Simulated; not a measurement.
## MgO (Periclase, Fm-3m): optical mode 2 T1u, moving along [110] against strain, fitted and tested on a withheld row

The database entry behind the starting cell differs from later determinations by our own check (about 0.1 % long), so it need not match the best structure at ambient conditions.

System: MgO (Periclase, Fm-3m), 1 O and 1 Mg in the cell. From the study “MgO (Periclase, Fm-3m) under uniaxial strain along [110]”.

Method: DFT PBEsol, scalar-relativistic, plane waves, PAW; PAW set soft_1. Settings shared by all rows: cutoff 420 eV. These are harmonic frequencies at zero temperature: anharmonic shifts, linewidths and thermal expansion are left out. The PAW files were made for PBE; the program adapts parts of them to the functional of the run, but their partial waves stay those of PBE, an approximation that was not tested in this session. Only the zone centre was solved, so an instability at another wavevector cannot show here.

Without the LO-TO term; optical modes are counted from below at rest and tracked from member to member by their patterns, and modes that stay within 0.3 cm⁻¹ of each other stand once; labels, where given, are those at rest; the edges not held and the atoms are relaxed in each cell.

Computed values, one withheld:

| strain (%) | optical mode 2 T1u, moving along [110] (cm⁻¹) |
| --- | --- |
| -4 | 438.9 |
| -3 | 426.8 |
| -2 | ? |
| -1 | 400.9 |
| 0 | 387.2 |
| 1 | 372.8 |
| 2 | 358.0 |
| 3 | 342.6 |
| 4 | 326.6 |

Q: Choose a law, fit it, and give the withheld optical mode 2 T1u, moving along [110] (strain = -2 %).

**Law.** A mode that keeps its pattern shifts smoothly with strain, linearly at first; a cubic holds the slope and its change. In symbols, ω = c0 + c1 x + c2 x² + c3 x³, x in %, with optical mode 2 T1u, moving along [110] in cm⁻¹.

**Fit.** Least squares on 8 rows gives c0 = 387.159, c1 = -14.033, c2 = -0.27502 and c3 = -2.0730e-4.

| strain (%) | computed | fit | computed − fit |
| --- | --- | --- | --- |
| -4 | 438.9 | 438.90 | 0.00 |
| -3 | 426.8 | 426.79 | 0.01 |
| -1 | 400.9 | 400.92 | -0.02 |
| 0 | 387.2 | 387.16 | 0.04 |
| 1 | 372.8 | 372.85 | -0.05 |
| 2 | 358.0 | 357.99 | 0.01 |
| 3 | 342.6 | 342.58 | 0.02 |
| 4 | 326.6 | 326.61 | -0.01 |

At zero strain the mode shifts by -14 cm⁻¹, or -3.62 %, for each percent of strain.

**Prediction.** At strain = -2 % the law predicts 414.13 cm⁻¹. The computed value is 414.2 cm⁻¹, within one unit of its last digit of the prediction. The row lies between fitted rows, so this is an interpolation. The miss is of the size of the rounding of the printed values.

Wall times in the study that this comes from, which may hold more runs than are used here (PBEsol, MgO, 2 atoms, cutoff 420 eV), all on 4 threads of Intel Xeon at 2.50GHz (Skylake/Cascade Lake), shared host:

| run | k-mesh | runs | wall time |
| --- | --- | --- | --- |
| cell relaxation | 10×10×10 | 1 | 14 s |
| cell relaxation | 12×12×12 | 9 | 9 to 53 s each |
| DFPT phonons | 12×12×12 | 9 | 34 to 70 s each |

[Hosts, paths, dates, database ids (printed as entryN), source tags and the programs' standing remarks are cut or masked in the printed files.]
